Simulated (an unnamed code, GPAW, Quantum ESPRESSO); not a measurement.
# Bands by layer and vacuum level of the (100) face of fcc Ag (10-atom slab), part 8 of 9

Aim: the bands that angle-resolved photoemission would see on the (100) face of fcc Ag (10-atom slab), and the vacuum level.

From the literature, measured:
- Work function, bare Ag(001) substrate: 4.36 eV (photoemission secondary electron cut-off; sputtered and annealed single crystal in UHV). “Tunable Energy Level Alignment in the Multilayers of Carboxylic Acids on Silver”, 2022, arxiv:2204.02141.
- Work function, clean Ag(100) surface: 4.38 eV (synchrotron photoelectron spectroscopy, secondary electron cut-off; sputtered and annealed single crystal in UHV). “Robust Dipolar Layers between Organic Semiconductors and Silver for Energy-Level Alignment”, 2023, arxiv:2312.08233.
- Work function, clean Ag(100): 4.64 eV (photoelectric measurement; bulk silver surface, earlier work; Literature value quoted for comparison). Quoted in “Spatial inhomogeneity and temporal dynamics of a 2D electron gas in interaction with a 2D adatom gas”, 2016, arxiv:1610.05007.

unnamed code, Quantum ESPRESSO 7.5 and GPAW 26.7.0; DFT, PBEsol, plane-wave PAW, default files, scalar-relativistic (the session's first sound run).

So far, work function, upper face (eV): step 3 (relaxation, PBEsol) 4.39; step 4 (layer-resolved bands, DOS and potential, PBEsol) 4.38; step 5 (with spin–orbit coupling, PBEsol spin-orbit) 4.38; step 7 (Quantum ESPRESSO: planar potential) 4.40; step 10 (GPAW, plane waves, PBEsol, GPAW) 4.39.

### Step 12. GPAW with atomic orbitals

This step: DFT, PBEsol, PAW datasets of GPAW, numerical atomic orbitals (LCAO), scalar-relativistic (GPAW 26.7.0).

An atomic-orbital basis pays off in large cells; this run shows what it costs in accuracy.

run.py reads:

```python
import json
import numpy as np
from ase import Atoms
from ase.parallel import paropen
from gpaw import GPAW, PW, FermiDirac, Mixer, MixerDif, setup_paths

setup_paths.insert(0, '.')
atoms = Atoms(['Ag', 'Ag', 'Ag', 'Ag', 'Ag', 'Ag', 'Ag', 'Ag', 'Ag', 'Ag'],
              cell=[[2.888885, 0.0, 0.0], [-2.888885, 2.888885, 0.0], [0.0, 0.0, 31.38475]],
              scaled_positions=[[1.0, 1.0, 0.788143], [1.0, 0.5, 0.725476], [1.0, 1.0, 0.661394], [1.0, 0.5, 0.597631], [1.0, 1.0, 0.532544], [1.0, 0.5, 0.467456], [1.0, 1.0, 0.402369], [1.0, 0.5, 0.338606], [1.0, 1.0, 0.274524], [1.0, 0.5, 0.211857]],
              pbc=(True, True, True))
params = dict(mode='lcao',
              xc='PBEsol',
              kpts={'size': (18, 18, 1), 'gamma': True},
              occupations=FermiDirac(0.05),
              nbands=-11,
              maxiter=200,
              txt='gs.txt',
              basis='dzp',
              h=0.2,
              mixer=Mixer(0.05, 8, 80))
atoms.calc = calc = GPAW(**params)
atoms.get_potential_energy()
ef = calc.get_fermi_level()
nk, ns = len(calc.get_ibz_k_points()), calc.get_number_of_spins()
out = dict(free=atoms.get_potential_energy(force_consistent=True), ef=ef, nel=calc.get_number_of_electrons(), cell=atoms.cell[:], frac=atoms.get_scaled_positions(wrap=False),
           eig=[[calc.get_eigenvalues(k, s) for k in range(nk)] for s in range(ns)], forces=atoms.get_forces(apply_constraint=False))
out['v'] = calc.get_electrostatic_potential().mean(axis=(0, 1))
out['site_potential'] = calc.get_atomic_electrostatic_potentials()
dos = calc.dos(shift_fermi_level=False)
e = ef + np.arange(-30, 12, 0.05)
out['e'], out['dos'] = e - ef, dos.raw_dos(e, width=0.15)
kpts = [[0.5, 0.0, 0.0], [0.458333, 0.0, 0.0], [0.416667, 0.0, 0.0], [0.375, 0.0, 0.0], ..., [0.027778, 0.027778, 0.0]]  # list cut here
bands = calc.fixed_density(kpts=kpts, symmetry='off', txt='bands.txt')
out['band_e'] = [[bands.get_eigenvalues(k, s) for k in range(len(kpts))] for s in range(ns)]
bands.write('bands.gpw', mode='all')
with paropen('out.json', 'w') as f:
    json.dump(out, f, default=lambda a: a.tolist())
```

The run is started by

```console
$ gpaw-setup -f PBEsol Ag > setup.log
$ OMP_NUM_THREADS=1 mpirun -n 8 gpaw python run.py > run.log
```

Numbers of over 12 decimals in the logs are rounded to 6 here.

The program printed:

```text
__  _  _
 | _ |_)|_||  |
 |__||  | ||/\| - 26.7.0

units:  Angstrom and eV
cores:  8
OpenMP: True

Versions:

Paths:

Git-hashes:

OMP_NUM_THREADS: 1

Environment variables:
  GPAW_CPUPY:          False
  GPAW_DEBUG:          False
  GPAW_MPI_BACKEND:    cgpaw
  GPAW_MPI_OPTIONS:    None
  GPAW_NO_C_EXTENSION: False
  GPAW_NO_GPU_MPI:     False
  GPAW_TRACE:          False
  GPAW_USE_GPUS:       False

Input parameters:
  mode=LCAO(),
  basis={'default': 'dzp'},
  h=0.2,
  kpts=MonkhorstPack(size=(18, 18, 1), gamma=True),
  maxiter=200,
  mixer=Pulay(name='pulay', nmaxold=8, beta=0.05, weight=80, sigma=0.015, g_ss=None),
  nbands=-11,
  occupations=Occupations(name='fermi-dirac', width=0.05, fixmagmom=False),
  xc=XC(name='PBEsol')

        Ag

          Ag
        Ag

[...]
Atoms  # Å, Bohr magnetons
|   | symbol |        x |        y |         z |    initial magnetic moments |
|---|--------|----------|----------|-----------|-----------------------------|
| 0 |     Ag | 0.000000 | 2.888885 | 24.735671 | ( 0.0000,  0.0000,  0.0000) |
| 1 |     Ag | 1.444443 | 1.444443 | 22.768883 | ( 0.0000,  0.0000,  0.0000) |
| 2 |     Ag | 0.000000 | 2.888885 | 20.757685 | ( 0.0000,  0.0000,  0.0000) |
[...]
Unit cell  # Å
| periodic |         x |        y |         z |   lengths |     angles |
|----------|-----------|----------|-----------|-----------|------------|
|      yes |  2.888885 | 0.000000 |  0.000000 |  2.888885 |  90.000000 |
|      yes | -2.888885 | 2.888885 |  0.000000 |  4.085500 |  90.000000 |
|      yes |  0.000000 | 0.000000 | 31.384750 | 31.384750 | 135.000000 |

Number of symmetries: 4
Symmetry operations  # r_c * U_cc + t_c -> r_c
|   | kind |            matrix            |
|---|------|------------------------------|
| 0 |  σ   |  1, 1, 0,  0,-1, 0,  0, 0, 1 |
| 1 |  E   |  1, 0, 0,  0, 1, 0,  0, 0, 1 |
| 2 |  C2  | -1, 0, 0,  0,-1, 0,  0, 0, 1 |
| 3 |  σ   | -1,-1, 0,  0, 1, 0,  0, 0, 1 |

BZ-sampling:
  Number of BZ points: 324
  Number of IBZ points: 91

  Monkhorst-Pack size: [18, 18, 1]
  Monkhorst-Pack shift: [0.027778, 0.027778, 0.0]

K-points  # in reciprocal-cell coordinates
|     |                                coordinates |     weight |
|-----|--------------------------------------------|------------|
|   0 | ( -0.00000000,  -0.00000000,   0.00000000) | 0.00308642 |
|   1 | (  0.05555556,  -0.11111111,   0.00000000) | 0.00617284 |
|   2 | (  0.05555556,  -0.05555556,   0.00000000) | 0.01234568 |
[...]
| ... |                                            |            |
[...]
basis functions: 270
Spin-components: 1 (collinear spins)
Bands:           96
Projectors:      60
Spin-degeneracy: 2
Datatype:        <class 'complex'>

  Storage: CPU
  Wave functions: 37_739_520 bytes (4_717_440 per core)

Parallelization:
  kpt:    8
  domain: 1
  band:   1

Density:
[...]
| ... |                                            |            |
|  90 | (  0.50000000,   0.50000000,   0.00000000) | 0.00617284 |

basis functions: 270
Spin-components: 1 (collinear spins)
Bands:           96
Projectors:      60
Spin-degeneracy: 2
Datatype:        <class 'complex'>

  Storage: CPU
  Wave functions: 37_739_520 bytes (4_717_440 per core)

Parallelization:
  kpt:    8
  domain: 1
  band:   1

Density:
  Valence electrons: 170.0
  Components: 1
  Grid points: [ 16  16 160]
  Charge: 0.0  # |e|

Potential:
  Grid points: [ 16  16 160]

species:
  Ag:
    name:    Silver
    Z:       47.0
    valence: 17
    core:    30
    charge:  0.0  # [|e|]
    compensation charges:
      type: gauss
      rc: 0.40  # [Å]
      lmax: 2
    cutoffs:
      filter: 2.35  # [Å]
      core: 2.19  # [Å]
    projectors
    | kind |    occ | energy [eV] | rcut [Å] |
    |------|--------|-------------|----------|
    |   5s |  1.000 |      -4.417 |    1.286 |
    |   4p |  6.000 |     -58.524 |    1.328 |
    |   5p |  0.000 |      -0.670 |    1.328 |
    |   4d | 10.000 |      -7.455 |    1.180 |
    |    s |        |      22.795 |    1.286 |
    |    d |        |      19.756 |    1.180 |

    LCAO basis set for Ag:
      Name: dzp
      File: Ag.dzp.basis.gz
      Number of radial functions: 9
      Number of spherical harmonics: 27
        l=0, rc=9.2812 Bohr: 5s-sz confined orbital
        l=1, rc=3.3750 Bohr: 4p-sz confined orbital
        l=1, rc=14.2344 Bohr: 5p-sz confined orbital
        l=2, rc=5.4531 Bohr: 4d-sz confined orbital
        l=0, rc=5.5156 Bohr: 5s-dz split-valence wave
        l=1, rc=2.3281 Bohr: 4p-dz split-valence wave
        l=1, rc=8.7656 Bohr: 5p-dz split-valence wave
        l=2, rc=3.2656 Bohr: 4d-dz split-valence wave
        l=1, rc=9.2812 Bohr: p-type Gaussian polarization
      Number of RI-basis functions 0

Reference energy: -1445289.675771  # eV

eigensolver:
  <gpaw.new.lcao.eigensolver.LCAOEigensolver object at 0x4a6a12206ed0>
density mixing:
  Pulay-Mixer
  Linear mixing parameters: 0.05
  Old densities: 8
  Fourier metric: weight=80, sigma=0.015

occupation numbers:
  Fermi-Dirac:
    width: 0.0500  # eV

FastPoissonSolver using
    Stencil: 6*3+1=19 point O(h^6) finite-difference Laplacian
    FFT axes: [np.int64(0), np.int64(1), np.int64(2)]
    FST axes: []

xc functional:
  name: PBEsol with 2 nearest neighbor stencil
interpolation: tri-quintic # 5. degree polynomial

convergence criteria:
- Maximum [total energy] change in last 3 cyles: 0.0005 eV / valence electron
- Maximum integral of absolute [dens]ity change: 0.0001 electrons / valence electron
- Maximum integral of absolute [eigenst]ate change: 4e-08 eV^2 / valence electron
maximum number of iterations: 200

SCF iterations
|iter     |      energy | eigst |  dens |
|---------|-------------|-------|-------|
|iter:   1|  -35.035655 |      c|       |
|iter:   2|  -33.817026 |      c| -1.19 |
|iter:   3|  -31.668899 |      c| -1.25 |
|iter:   4|  -30.055670 |      c| -1.43 |
|iter:   5|  -29.993368 |      c| -1.96 |
|iter:   6|  -29.950580 |      c| -2.10 |
|iter:   7|  -29.924250c|      c| -2.23 |
|iter:   8|  -29.931715c|      c| -2.40 |
|iter:   9|  -29.912609c|      c| -2.51 |
|iter:  10|  -29.903256c|      c| -2.58 |
|iter:  11|  -29.901692c|      c| -3.07 |
|iter:  12|  -29.901682c|      c| -3.88 |
```

The run was cut off at its time limit.

### Step 13. GPAW: core holes

This step: DFT, PBEsol, PAW datasets of GPAW, plane waves, scalar-relativistic (GPAW 26.7.0).

System of this step: Ag. The cell holds 40 atoms: 40 Ag. Its edges and angles: a = 5.778 Å, b = 8.171 Å, c = 31.385 Å, α = 90.0°, β = 90.0°, γ = 135.0°. It derives from Ag. How the cell was made: stoichiometric; both faces alike. Regions: L1, 4 atoms (4 Ag); L2, 4 atoms (4 Ag); L3, 4 atoms (4 Ag); mid, 8 atoms (8 Ag); rest, 20 atoms (20 Ag). Vacuum lies along c.

Core holes in GPAW use datasets generated with one core electron removed, a separate route to the same levels.

run.py reads:

```python
import json
import numpy as np
from ase import Atoms
from ase.parallel import paropen
from gpaw import GPAW, PW, FermiDirac, Mixer, MixerDif, setup_paths

setup_paths.insert(0, '.')
atoms = Atoms(['Ag', 'Ag', 'Ag', 'Ag', 'Ag', 'Ag', 'Ag', 'Ag', 'Ag', 'Ag', 'Ag', 'Ag', 'Ag', 'Ag', 'Ag', 'Ag', 'Ag', 'Ag', 'Ag', 'Ag', 'Ag', 'Ag', 'Ag', 'Ag', 'Ag', 'Ag', 'Ag', 'Ag', 'Ag', 'Ag', 'Ag', 'Ag', 'Ag', 'Ag', 'Ag', 'Ag', 'Ag', 'Ag', 'Ag', 'Ag'],
              cell=[[5.77777, 0.0, 0.0], [-5.77777, 5.77777, 0.0], [0.0, 0.0, 31.38475]],
              scaled_positions=[[0.5, 0.5, 0.788143], [0.5, 1.0, 0.788143], [1.0, 0.5, 0.788143], [1.0, 1.0, 0.788143], [0.5, 0.25, 0.725476], [0.5, 0.75, 0.725476], [1.0, 0.25, 0.725476], [1.0, 0.75, 0.725476], [0.5, 0.5, 0.661394], [0.5, 1.0, 0.661394], [1.0, 0.5, 0.661394], [1.0, 1.0, 0.661394], [0.5, 0.25, 0.597631], [0.5, 0.75, 0.597631], [1.0, 0.25, 0.597631], [1.0, 0.75, 0.597631], [0.5, 0.5, 0.532544], [0.5, 1.0, 0.532544], [1.0, 0.5, 0.532544], [1.0, 1.0, 0.532544], [0.5, 0.25, 0.467456], [0.5, 0.75, 0.467456], [1.0, 0.25, 0.467456], [1.0, 0.75, 0.467456], [0.5, 0.5, 0.402369], [0.5, 1.0, 0.402369], [1.0, 0.5, 0.402369], [1.0, 1.0, 0.402369], [0.5, 0.25, 0.338606], [0.5, 0.75, 0.338606], [1.0, 0.25, 0.338606], [1.0, 0.75, 0.338606], [0.5, 0.5, 0.274524], [0.5, 1.0, 0.274524], [1.0, 0.5, 0.274524], [1.0, 1.0, 0.274524], [0.5, 0.25, 0.211857], [0.5, 0.75, 0.211857], [1.0, 0.25, 0.211857], [1.0, 0.75, 0.211857]],
              pbc=(True, True, True))
params = dict(mode=PW(420),
              xc='PBEsol',
              kpts={'size': (10, 10, 1), 'gamma': True},
              occupations=FermiDirac(0.05),
              nbands=-10,
              maxiter=200,
              txt='gs.txt',
              mixer=Mixer(0.05, 8, 80))
atoms.calc = calc = GPAW(**params)
atoms.get_potential_energy()
ef = calc.get_fermi_level()
nk, ns = len(calc.get_ibz_k_points()), calc.get_number_of_spins()
out = dict(free=atoms.get_potential_energy(force_consistent=True), ef=ef, nel=calc.get_number_of_electrons(), cell=atoms.cell[:], frac=atoms.get_scaled_positions(wrap=False),
           eig=[[calc.get_eigenvalues(k, s) for k in range(nk)] for s in range(ns)], forces=atoms.get_forces(apply_constraint=False))
out['v'] = calc.get_electrostatic_potential().mean(axis=(0, 1))
out['site_potential'] = calc.get_atomic_electrostatic_potentials()
e0 = out['free'] + calc.get_reference_energy()
out['levels'] = {}
for i in [0, 4, 8, 16]:
    hole = atoms.copy()
    hole.calc = GPAW(**{**params, 'charge': -1, 'txt': f'hole{i}.txt', 'setups': {**params.get('setups', {}), i: 'hole' + params.get('setups', {}).get(atoms[i].symbol, '')}})
    out['levels'][i] = hole.get_potential_energy(force_consistent=True) + hole.calc.get_reference_energy() - e0
    with paropen('out.json', 'w') as f:
        json.dump(out, f, default=lambda a: a.tolist())
```

The run is started by

```console
$ gpaw-setup -f PBEsol Ag > setup.log
$ gpaw-setup -f PBEsol --core-hole=3d,1.0 --name=hole Ag > setup.log
$ OMP_NUM_THREADS=1 mpirun -n 8 gpaw python run.py > run.log
```

The program printed:

```text
__  _  _
 | _ |_)|_||  |
 |__||  | ||/\| - 26.7.0

units:  Angstrom and eV
cores:  8
OpenMP: True

Versions:

Paths:

Git-hashes:

OMP_NUM_THREADS: 1

Environment variables:
  GPAW_CPUPY:          False
  GPAW_DEBUG:          False
  GPAW_MPI_BACKEND:    cgpaw
  GPAW_MPI_OPTIONS:    None
  GPAW_NO_C_EXTENSION: False
  GPAW_NO_GPU_MPI:     False
  GPAW_TRACE:          False
  GPAW_USE_GPUS:       False

Input parameters:
  mode=PW(ecut=420.0),
  kpts=MonkhorstPack(size=(10, 10, 1), gamma=True),
  maxiter=200,
  mixer=Pulay(name='pulay', nmaxold=8, beta=0.05, weight=80, sigma=0.015, g_ss=None),
  nbands=-10,
  occupations=Occupations(name='fermi-dirac', width=0.05, fixmagmom=False),
  xc=XC(name='PBEsol')

Diagonalizing LCAO Hamiltonian
Converting LCAO to pw mode

          Ag     Ag
               Ag     Ag

             Ag     Ag

          Ag     AAg     Ag
[...]
Ag     AAg     Ag

[...]
Ag     Ag
                  Ag     Ag

Atoms  # Å, Bohr magnetons
|    | symbol |         x |        y |         z |    initial magnetic moments |
|----|--------|-----------|----------|-----------|-----------------------------|
|  0 |     Ag |  0.000000 | 2.888885 | 24.735671 | ( 0.0000,  0.0000,  0.0000) |
|  1 |     Ag | -2.888885 | 5.777770 | 24.735671 | ( 0.0000,  0.0000,  0.0000) |
|  2 |     Ag |  2.888885 | 2.888885 | 24.735671 | ( 0.0000,  0.0000,  0.0000) |
[...]
| 38 |     Ag |  4.333328 | 1.444443 |  6.649079 | ( 0.0000,  0.0000,  0.0000) |
| 39 |     Ag |  1.444443 | 4.333328 |  6.649079 | ( 0.0000,  0.0000,  0.0000) |

Unit cell  # Å
| periodic |         x |        y |         z |   lengths |     angles |
|----------|-----------|----------|-----------|-----------|------------|
|      yes |  5.777770 | 0.000000 |  0.000000 |  5.777770 |  90.000000 |
|      yes | -5.777770 | 5.777770 |  0.000000 |  8.171001 |  90.000000 |
|      yes |  0.000000 | 0.000000 | 31.384750 | 31.384750 | 135.000000 |

Number of symmetries: 4
Symmetry operations  # r_c * U_cc + t_c -> r_c
|   | kind |            matrix            |
|---|------|------------------------------|
| 0 |  σ   |  1, 1, 0,  0,-1, 0,  0, 0, 1 |
| 1 |  E   |  1, 0, 0,  0, 1, 0,  0, 0, 1 |
| 2 |  C2  | -1, 0, 0,  0,-1, 0,  0, 0, 1 |
| 3 |  σ   | -1,-1, 0,  0, 1, 0,  0, 0, 1 |

BZ-sampling:
  Number of BZ points: 100
  Number of IBZ points: 31

  Monkhorst-Pack size: [10, 10, 1]
  Monkhorst-Pack shift: [0.05, 0.05, 0.0]

K-points  # in reciprocal-cell coordinates
|     |                                coordinates |     weight |
|-----|--------------------------------------------|------------|
|   0 | (  0.00000000,   0.00000000,   0.00000000) | 0.01000000 |
|   1 | (  0.10000000,  -0.20000000,   0.00000000) | 0.02000000 |
|   2 | (  0.10000000,  -0.10000000,   0.00000000) | 0.04000000 |
[...]
|   9 | (  0.30000000,  -0.40000000,   0.00000000) | 0.04000000 |
| ... |                                            |            |
|  30 | (  0.50000000,   0.50000000,   0.00000000) | 0.02000000 |

Plane wave coefficients: 20563
Cutoff: 420.0 eV

Spin-components: 1 (collinear spins)
Bands:           350
Projectors:      240
Spin-degeneracy: 2
Datatype:        complex128

  Storage: CPU
  Wave functions: 3_564_528_800 bytes (445_566_100 per core)
  Projectors: 560_140_240 bytes (70_017_530 per core)

Parallelization:
  kpt:    8
  domain: 1
  band:   1

Density:
  Valence electrons: 680.0
  Components: 1
  Grid points: [ 40  40 150]
  Charge: 0.0  # |e|

Potential:
  Grid points: [ 40  40 150]

species:
  Ag:
    name:    Silver
    Z:       47.0
    valence: 17
    core:    30
    charge:  0.0  # [|e|]
    compensation charges:
      type: gauss
      rc: 0.40  # [Å]
      lmax: 2
    cutoffs:
      filter: 2.35  # [Å]
      core: 2.19  # [Å]
    projectors
    | kind |    occ | energy [eV] | rcut [Å] |
    |------|--------|-------------|----------|
    |   5s |  1.000 |      -4.417 |    1.286 |
    |   4p |  6.000 |     -58.524 |    1.328 |
    |   5p |  0.000 |      -0.670 |    1.328 |
    |   4d | 10.000 |      -7.455 |    1.180 |
    |    s |        |      22.795 |    1.286 |
    |    d |        |      19.756 |    1.180 |

    Using partial waves for Ag as LCAO basis

Reference energy: -5781158.703083  # eV

eigensolver:
  PPCG
  Converge bands: occupied
  niter=2

density mixing:
  Pulay-Mixer
  Linear mixing parameters: 0.05
  Old densities: 8
  Fourier metric: weight=80, sigma=0.015

occupation numbers:
  Fermi-Dirac:
    width: 0.0500  # eV

poisson solver:
  ecut: 3360.0  # eV

xc functional:
  name: PBEsol with 2 nearest neighbor stencil

convergence criteria:
- Maximum [total energy] change in last 3 cyles: 0.0005 eV / valence electron
- Maximum integral of absolute [dens]ity change: 0.0001 electrons / valence electron
- Maximum integral of absolute [eigenst]ate change: 4e-08 eV^2 / valence electron
maximum number of iterations: 200

SCF iterations
|iter     |      energy | eigst |  dens |
|---------|-------------|-------|-------|
|iter:   1| -143.484341 | -0.25 |       |
|iter:   2| -141.002609 | -1.57 | -1.30 |
|iter:   3| -132.926643 | -1.09 | -1.35 |
|iter:   4| -132.708287 | -2.44 | -1.98 |
|iter:   5| -132.656627c| -3.07 | -2.02 |
|iter:   6| -132.440262c| -2.98 | -2.07 |
|iter:   7| -132.447248c| -3.44 | -2.60 |
|iter:   8| -132.436518c| -3.19 | -2.66 |
|iter:   9| -132.425855c| -3.96 | -2.81 |
```

The run was cut off at its time limit.

(Continued in part 9 of 9.)

[Logs are printed without paths, hosts, clocks, repeated set-up lines and the standing remarks that a program may print on its own settings, such as how far it seeks lower states.]

[Hosts, paths, dates, database ids (printed as entryN), source tags and the programs' standing remarks are cut or masked in the printed files.]

[Maps of the electrostatic potential energy from the unnamed code leave out the sawtooth potential of an applied field or a dipole correction, so their vacuum need not be flat; work functions include it.]
